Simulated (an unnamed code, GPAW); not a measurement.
# LiTaO2 (model structure): what the settings do to the optical spectrum

Settings are changed, step by step, from a base run on LiTaO2 (model structure). The structure is a model built here, which may or may not match a known phase. It was built so: All S replaced by O and V replaced by Ta in the P-3m1 structure of LiVS2. The cell is first relaxed with the unnamed code.

Main program and level: GPAW 26.7.0; DFT, revPBE, plane-wave PAW (GPAW data sets), scalar-relativistic, RPA, optical limit.

This is a report of a sequence of runs, with most program output left out.

## 1. The structure

Symmetry: P-3m1, No. 164, trigonal system. Conventional cell: a = 3.002 Å, b = 3.002 Å, c = 5.452 Å, α = 90.00°, β = 90.00°, γ = 120.00°. Nearest to Ta lie 6 O at 2.16 Å. Nearest to O lie 3 Ta at 2.16 Å and 3 Li at 2.26 Å. Nearest to Li lie 6 O at 2.26 Å. All S replaced by O and V replaced by Ta in the P-3m1 structure of LiVS2. Farther neighbours and most contacts between anions are not listed.

## 2. Relaxation

The structure was built or cut out here, so it is relaxed before any spectrum is computed.

This step: DFT, revPBE, plane-wave PAW, default files, scalar-relativistic, relaxation (unnamed code).

input.yaml

```yaml
crystal:
  lattice:
    - [3.00233978, 0.0, 0.0]
    - [-1.50116989, 2.60010252, 0.0]
    - [0.0, 0.0, 5.45178291]
  atoms:
    - { symbol: Ta, position: [0.0, 0.0, 0.0] }
    - { symbol: O, position: [0.66666667, 0.33333333, 0.765] }
    - { symbol: O, position: [0.33333333, 0.66666667, 0.235] }
    - { symbol: Li, position: [0.0, 0.0, 0.5] }
kpoints:
  mp_grid: { grid: [9, 9, 4] }
scf:
  occupations: { method: fermi_dirac, width: 0.05 }
hamiltonian:
  xc: revpbe
output:
  forces: true
  stress: true
relax:
  f_tol: 0.02
  max_steps: 50
  cell: {}
```

Launch:

```console
> dft run input.yaml --threads 1 --pin off --max-ram 4096MiB --backend cpu --events-out ev --progress --plain --runs-dir out
```

The job ended after 11 s (1 thread of Arm Neoverse V2, shared host; peak memory 0.34 GiB).

Step by step:

| step | energy less that of the first step (eV) | largest force component (eV/Å) | pressure (GPa) | volume (Å³) |
| --- | --- | --- | --- | --- |
| 1 | 0.0000 | 1.5647 | -0.70 | 42.56 |
| 2 | -0.3833 | 0.0287 | -1.43 | 40.72 |
| 3 | -0.3934 | 0.0244 | -0.29 | 40.27 |
| 4 | -0.3941 | 0.0107 | 0.12 | 40.15 |
| 5 | -0.3940 | 0.0023 | 0.02 | 40.19 |
| 6* | -0.3910 | 0.0027 | -0.18 | 40.19 |
| 7 | -0.3912 | 0.0021 | 0.02 | 40.15 |
| 8* | -0.3910 | 0.0022 | 0.02 | 40.15 |

Relaxation steps marked * repeat the geometry before them on a plane-wave basis chosen anew for their cell, so energy and pressure can jump there.

The run keeps the 12 symmetry operations that it works with, so distortions that break them were not tested.

| conventional cell, symmetrised | before | after | change |
| --- | --- | --- | --- |
| a (Å) | 3.002 | 2.869 | -4.4 % |
| b (Å) | 3.002 | 2.869 | -4.4 % |
| c (Å) | 5.452 | 5.632 | +3.3 % |
| volume (Å³/atom) | 10.64 | 10.04 | -5.7 % |

The atoms that moved most (Å, as changes of fractional coordinates times the final cell):

| atom | dx | dy | dz | length |
| --- | --- | --- | --- | --- |
| O3 | 0.000 | 0.000 | 0.106 | 0.106 |
| O2 | 0.000 | 0.000 | -0.106 | 0.106 |

The relaxed structure:

```cif
data_structure
_symmetry_space_group_name_H-M 'P 1'
_symmetry_Int_Tables_number 1
_cell_length_a 2.8691
_cell_length_b 2.8691
_cell_length_c 5.6318
_cell_angle_alpha 90.000
_cell_angle_beta 90.000
_cell_angle_gamma 120.000
_cell_volume 40.15
loop_
_atom_site_label
_atom_site_type_symbol
_atom_site_fract_x
_atom_site_fract_y
_atom_site_fract_z
_atom_site_occupancy
Ta1 Ta 0.00000 0.00000 0.00000 1
O2 O 0.66667 0.33333 0.74624 1
O3 O 0.33333 0.66667 0.25376 1
Li4 Li 0.00000 0.00000 0.50000 1
```

The relaxation ends with a largest force component of 0.0022 eV/Å and a pressure of 0.02 GPa.

## 3. Ground state

The self-consistent density comes first; it also tells whether there is a gap, which decides the occupations and the need for a Drude term.

This step: DFT, revPBE, plane-wave PAW (GPAW data sets), scalar-relativistic, ground state (GPAW 26.7.0).

gs.py

```python
from ase import Atoms
from ase.dft.bandgap import bandgap
from gpaw import GPAW, PW, FermiDirac

atoms = Atoms(['Ta', 'O', 'O', 'Li'],
              cell=[[2.86908956, 0.00000000, 0.00000000],
                    [-1.43454478, 2.48470444, 0.00000000],
                    [0.00000000, 0.00000000, 5.63178761]],
              scaled_positions=[[1.00000000, 0.00000000, 0.00000000],
                                [0.66666667, 0.33333333, 0.74624229],
                                [0.33333333, 0.66666667, 0.25375771],
                                [1.00000000, 0.00000000, 0.50000000]],
              pbc=[True, True, True])
atoms.calc = GPAW(mode=PW(500), xc='revPBE', kpts={'size': (9, 9, 4), 'gamma': True},
                  occupations=FermiDirac(0.05), maxiter=150, txt='gs.txt')
print('energy (eV)', atoms.get_potential_energy())
print('Fermi level (eV)', atoms.calc.get_fermi_level())
print('valence electrons', atoms.calc.get_number_of_electrons())
print('gap (eV)', bandgap(atoms.calc, output=None)[0])
print('direct gap (eV)', bandgap(atoms.calc, direct=True, output=None)[0])
atoms.calc.write('gs.gpw')
```

Launch:

```console
> OMP_NUM_THREADS=1 python gs.py
```

Numbers from this step:

* energy: -28.46 eV
* Fermi energy: 9.183 eV
* electrons: 26

There are states at the Fermi level within the smearing, so the occupations stay smeared and the carriers get a Drude term.

## 4. Bands for the response

At the fixed density, many empty bands are solved on the mesh of the response, since the spectrum sums over them.

This step: DFT, revPBE, plane-wave PAW (GPAW data sets), scalar-relativistic, bands at fixed density (GPAW 26.7.0).

nscf.py

```python
from ase.dft.bandgap import bandgap
from gpaw import GPAW, FermiDirac

calc = GPAW('gs.gpw').fixed_density(kpts={'size': (18, 18, 6), 'gamma': True}, nbands=41, convergence={'bands': 35},
                                    occupations=FermiDirac(0.05), txt='nscf.txt')
print('gap (eV)', bandgap(calc, output=None)[0])
print('direct gap (eV)', bandgap(calc, direct=True, output=None)[0])
print('top band over the Fermi level (eV)', min(calc.get_eigenvalues(kpt=k)[34] for k in range(len(calc.get_ibz_k_points()))) - calc.get_fermi_level())
calc.write('full.gpw', mode='all')
```

Launch:

```console
> OMP_NUM_THREADS=1 python nscf.py
```

## 5. Dielectric function, RPA

Local fields let the induced charge screen the field inside the cell, which as a rule lowers ε, most along directions where the density is uneven.

This step: DFT, revPBE, plane-wave PAW (GPAW data sets), scalar-relativistic, RPA, optical limit (GPAW 26.7.0).

df.py

```python
from gpaw.response.df import DielectricFunction

df = DielectricFunction('full.gpw', frequencies={'type': 'nonlinear', 'domega0': 0.03, 'omega2': 8},
                        ecut=80,
                        eta=0.1,
                        nbands=35,
                        rate=0.1,
                        txt='df.txt')
for direction in ['x', 'z']:
    df.get_dielectric_function(xc='RPA', direction=direction, filename=f'df_{direction}.csv')
```

Launch:

```console
> OMP_NUM_THREADS=1 python df.py
```

The Im ε has structure finer than the step of the table below, so its rows give means over 0.5 eV, whole bins alone (the curve runs from 0.305 to 19.9 eV). Peaks (eV: height): E ∥ z 10.45: 4.58, 12.10: 6.28.

Sum at mesh points, not converged in k. Table of Im ε by photon energy; means over each step:

| photon energy (eV) | E ∥ x | E ∥ z |
| --- | --- | --- |
| 1.0 | 35.1 | 2.04 |
| 1.5 | 9.60 | 0.746 |
| 2.0 | 3.86 | 0.333 |
| 2.5 | 1.74 | 0.196 |
| 3.0 | 0.989 | 0.139 |
| 3.5 | 1.15 | 0.257 |
| 4.0 | 2.04 | 0.898 |
| 4.5 | 1.64 | 1.08 |
| 5.0 | 1.35 | 1.10 |
| 5.5 | 1.40 | 0.974 |
| 6.0 | 2.06 | 0.914 |
| 6.5 | 3.43 | 0.985 |
| 7.0 | 4.36 | 0.892 |
| 7.5 | 5.56 | 1.20 |
| 8.0 | 6.27 | 1.53 |
| 8.5 | 6.17 | 2.16 |
| 9.0 | 5.86 | 2.93 |
| 9.5 | 5.47 | 3.31 |
| 10.0 | 4.43 | 3.92 |
| 10.5 | 2.67 | 4.32 |
| 11.0 | 1.82 | 4.20 |
| 11.5 | 1.55 | 3.77 |
| 12.0 | 1.54 | 5.26 |
| 12.5 | 1.19 | 3.93 |
| 13.0 | 1.05 | 2.56 |
| 13.5 | 1.10 | 2.38 |
| 14.0 | 1.19 | 2.53 |
| 14.5 | 1.32 | 1.90 |
| 15.0 | 1.48 | 1.58 |
| 15.5 | 1.46 | 1.62 |
| 16.0 | 1.59 | 1.95 |
| 16.5 | 1.46 | 1.68 |
| 17.0 | 1.34 | 1.94 |
| 17.5 | 1.30 | 1.77 |
| 18.0 | 1.27 | 1.76 |
| 18.5 | 1.34 | 1.80 |
| 19.0 | 1.33 | 1.64 |
| 19.5 | 1.38 | 1.21 |

## 6. Local-field cutoff, 20 eV

The size of the dielectric matrix is changed.

df.py

```python
from gpaw.response.df import DielectricFunction

df = DielectricFunction('full.gpw', frequencies={'type': 'nonlinear', 'domega0': 0.03, 'omega2': 8},
                        ecut=20,
                        eta=0.1,
                        nbands=35,
                        rate=0.1,
                        txt='df.txt')
for direction in ['z']:
    df.get_dielectric_function(xc='RPA', direction=direction, filename=f'df_{direction}.csv')
```

Launch:

```console
> OMP_NUM_THREADS=1 python df.py
```

The local-field cutoff is low, so local fields may not be converged.

The Im ε has structure finer than the step of the table below, so its rows give means over 0.5 eV, whole bins alone (the curve runs from 0.305 to 19.9 eV). Peaks (eV: height): base run 10.45: 4.58, 12.10: 6.28; local-field cutoff, 20 eV 10.38: 4.86, 12.10: 5.31, 16.96: 2.23.

The runs together. The Im ε by photon energy; means over each step:

| photon energy (eV) | base run | local-field cutoff, 20 eV |
| --- | --- | --- |
| 1.0 | 2.04 | 2.05 |
| 1.5 | 0.746 | 0.745 |
| 2.0 | 0.333 | 0.333 |
| 2.5 | 0.196 | 0.199 |
| 3.0 | 0.139 | 0.140 |
| 3.5 | 0.257 | 0.263 |
| 4.0 | 0.898 | 0.923 |
| 4.5 | 1.08 | 1.11 |
| 5.0 | 1.10 | 1.12 |
| 5.5 | 0.974 | 1.01 |
| 6.0 | 0.914 | 0.954 |
| 6.5 | 0.985 | 1.05 |
| 7.0 | 0.892 | 0.970 |
| 7.5 | 1.20 | 1.29 |
| 8.0 | 1.53 | 1.65 |
| 8.5 | 2.16 | 2.32 |
| 9.0 | 2.93 | 3.09 |
| 9.5 | 3.31 | 3.43 |
| 10.0 | 3.92 | 4.09 |
| 10.5 | 4.32 | 4.61 |
| 11.0 | 4.20 | 4.55 |
| 11.5 | 3.77 | 3.76 |
| 12.0 | 5.26 | 4.77 |
| 12.5 | 3.93 | 3.33 |
| 13.0 | 2.56 | 2.37 |
| 13.5 | 2.38 | 2.26 |
| 14.0 | 2.53 | 2.44 |
| 14.5 | 1.90 | 1.97 |
| 15.0 | 1.58 | 1.72 |
| 15.5 | 1.62 | 1.77 |
| 16.0 | 1.95 | 2.02 |
| 16.5 | 1.68 | 1.84 |
| 17.0 | 1.94 | 2.10 |
| 17.5 | 1.77 | 1.90 |
| 18.0 | 1.76 | 1.94 |
| 18.5 | 1.80 | 2.00 |
| 19.0 | 1.64 | 1.77 |
| 19.5 | 1.21 | 1.24 |

## 7. Tetrahedron sum

Another way to do the sum over the zone.

df.py

```python
from gpaw.response.df import DielectricFunction

df = DielectricFunction('full.gpw', frequencies={'type': 'nonlinear', 'domega0': 0.03, 'omega2': 8},
                        ecut=80,
                        eta=0.1,
                        nbands=35,
                        integrationmode='tetrahedron integration',
                        rate=0.1,
                        txt='df.txt')
for direction in ['x']:
    df.get_dielectric_function(xc='RPA', direction=direction, filename=f'df_{direction}.csv')
```

Launch:

```console
> OMP_NUM_THREADS=1 python df.py
```

The tetrahedron sum gives smoother curves; where it departs from the point sum, at least one of the two isn't converged on this mesh.

The Im ε has structure finer than the step of the table below, so its rows give means over 0.5 eV, whole bins alone (the curve runs from 0.305 to 19.9 eV). Peaks (eV: height): tetrahedron sum 3.81: 2.52, 8.58: 6.37.

The runs together. Im ε against photon energy; means over each step:

| photon energy (eV) | base run | tetrahedron sum |
| --- | --- | --- |
| 1.0 | 35.1 | 60.2 |
| 1.5 | 9.60 | 20.6 |
| 2.0 | 3.86 | 6.44 |
| 2.5 | 1.74 | 2.74 |
| 3.0 | 0.989 | 1.42 |
| 3.5 | 1.15 | 1.28 |
| 4.0 | 2.04 | 1.98 |
| 4.5 | 1.64 | 1.73 |
| 5.0 | 1.35 | 1.54 |
| 5.5 | 1.40 | 1.42 |
| 6.0 | 2.06 | 1.76 |
| 6.5 | 3.43 | 2.93 |
| 7.0 | 4.36 | 4.29 |
| 7.5 | 5.56 | 5.41 |
| 8.0 | 6.27 | 6.02 |
| 8.5 | 6.17 | 6.32 |
| 9.0 | 5.86 | 5.96 |
| 9.5 | 5.47 | 5.68 |
| 10.0 | 4.43 | 4.44 |
| 10.5 | 2.67 | 2.57 |
| 11.0 | 1.82 | 1.59 |
| 11.5 | 1.55 | 1.46 |
| 12.0 | 1.54 | 1.43 |
| 12.5 | 1.19 | 1.25 |
| 13.0 | 1.05 | 1.12 |
| 13.5 | 1.10 | 1.12 |
| 14.0 | 1.19 | 1.19 |
| 14.5 | 1.32 | 1.29 |
| 15.0 | 1.48 | 1.52 |
| 15.5 | 1.46 | 1.44 |
| 16.0 | 1.59 | 1.57 |
| 16.5 | 1.46 | 1.38 |
| 17.0 | 1.34 | 1.35 |
| 17.5 | 1.30 | 1.35 |
| 18.0 | 1.27 | 1.23 |
| 18.5 | 1.34 | 1.36 |
| 19.0 | 1.33 | 1.36 |
| 19.5 | 1.38 | 1.39 |

## 8. Another setting tried

In this try the input is made faulty on purpose, to show what that does.

Changes to df.py since step 7:

```diff
@@ -6,6 +6,5 @@
                         nbands=35,
-                        integrationmode='tetrahedron integration',
                         rate=0.1,
                         txt='df.txt')
-for direction in ['x']:
+for direction in ['w']:
     df.get_dielectric_function(xc='RPA', direction=direction, filename=f'df_{direction}.csv')
```

Launch:

```console
> OMP_NUM_THREADS=1 python df.py
```

The run ended with an error.

The fault put into the input: a direction that is no axis.

The base run's input doesn't have this fault.

## 9. Fewer bands

Transitions reach only as high as the empty bands summed, and the bands left out also lower the static response.

Changes to df.py since step 8:

```diff
@@ -5,6 +5,6 @@
                         eta=0.1,
-                        nbands=35,
+                        nbands=20,
                         rate=0.1,
                         txt='df.txt')
-for direction in ['w']:
+for direction in ['x']:
     df.get_dielectric_function(xc='RPA', direction=direction, filename=f'df_{direction}.csv')
```

Launch:

```console
> OMP_NUM_THREADS=1 python df.py
```

Read-outs, printed or worked out from the files:

```
centre of weight of the strongest loss peak in the window : 3.181 eV
```

The runs together. Im ε against photon energy; read off at these points:

| photon energy (eV) | base run | fewer bands |
| --- | --- | --- |
| 0.50 | 78.6 | 78.6 |
| 1.00 | 33.8 | 33.8 |
| 1.50 | 7.86 | 7.85 |
| 2.00 | 4.04 | 4.04 |
| 2.50 | 1.64 | 1.64 |
| 3.00 | 0.927 | 0.926 |
| 3.50 | 0.895 | 0.898 |
| 4.00 | 1.90 | 1.92 |
| 4.50 | 1.75 | 1.77 |
| 5.00 | 1.38 | 1.40 |
| 5.50 | 1.32 | 1.32 |
| 6.00 | 1.89 | 1.89 |
| 6.50 | 3.45 | 3.43 |
| 7.00 | 4.46 | 4.45 |
| 7.50 | 5.50 | 5.51 |
| 8.00 | 6.31 | 6.32 |
| 8.09 | 6.75 | 6.77 |
| 8.50 | 6.19 | 6.22 |
| 9.00 | 5.69 | 5.73 |
| 9.50 | 5.43 | 5.50 |
| 10.00 | 4.30 | 4.39 |
| 10.50 | 2.58 | 2.63 |
| 11.00 | 1.79 | 1.83 |
| 11.50 | 1.50 | 1.49 |
| 12.00 | 1.61 | 1.59 |
| 12.50 | 1.16 | - |
| 13.00 | 1.01 | - |
| 13.50 | 1.09 | - |
| 14.00 | 1.14 | - |
| 14.50 | 1.33 | - |
| 15.00 | 1.54 | - |
| 15.50 | 1.48 | - |
| 16.00 | 1.62 | - |
| 16.50 | 1.40 | - |
| 17.00 | 1.33 | - |
| 17.50 | 1.33 | - |
| 18.00 | 1.29 | - |
| 18.50 | 1.38 | - |
| 19.00 | 1.33 | - |
| 19.50 | 1.39 | - |

The Im ε (base run) has a distinct peak at 8.09 eV. 

## 10. Outcome

**Reading.** The carriers' damping of 0.1 eV is typed, not computed; it shapes the response at the lowest energies. The run has no spin polarisation; magnetic order or correlation, untested here, could change the spectrum. Spin-orbit coupling is left out although heavy atoms are present. In this version of GPAW the matrix elements of the optical limit are incomplete, which can lower ε − 1 by up to a tenth where first-row anions or d states rule, and shift it by more in d metals. GPAW's carrier term has the form −ωp²/(ω + i·rate)², which damps like twice the rate and fails at low energy, so the curves leave the lowest energies out. In the base run the sum runs over mesh points 0.19 Å⁻¹ apart with no interpolation, so peaks are partly noise of the mesh, and the Drude plasma energy, a sum over the Fermi surface, isn't converged.

[Machine, clock and banner lines and Python warnings are left out of the logs.]

[Logs are printed without paths, hosts, clocks, repeated set-up lines and the standing remarks that a program may print on its own settings, such as how far it seeks lower states.]

[Hosts, paths, dates, database ids (printed as entryN), source tags and the programs' standing remarks are cut or masked in the printed files.]
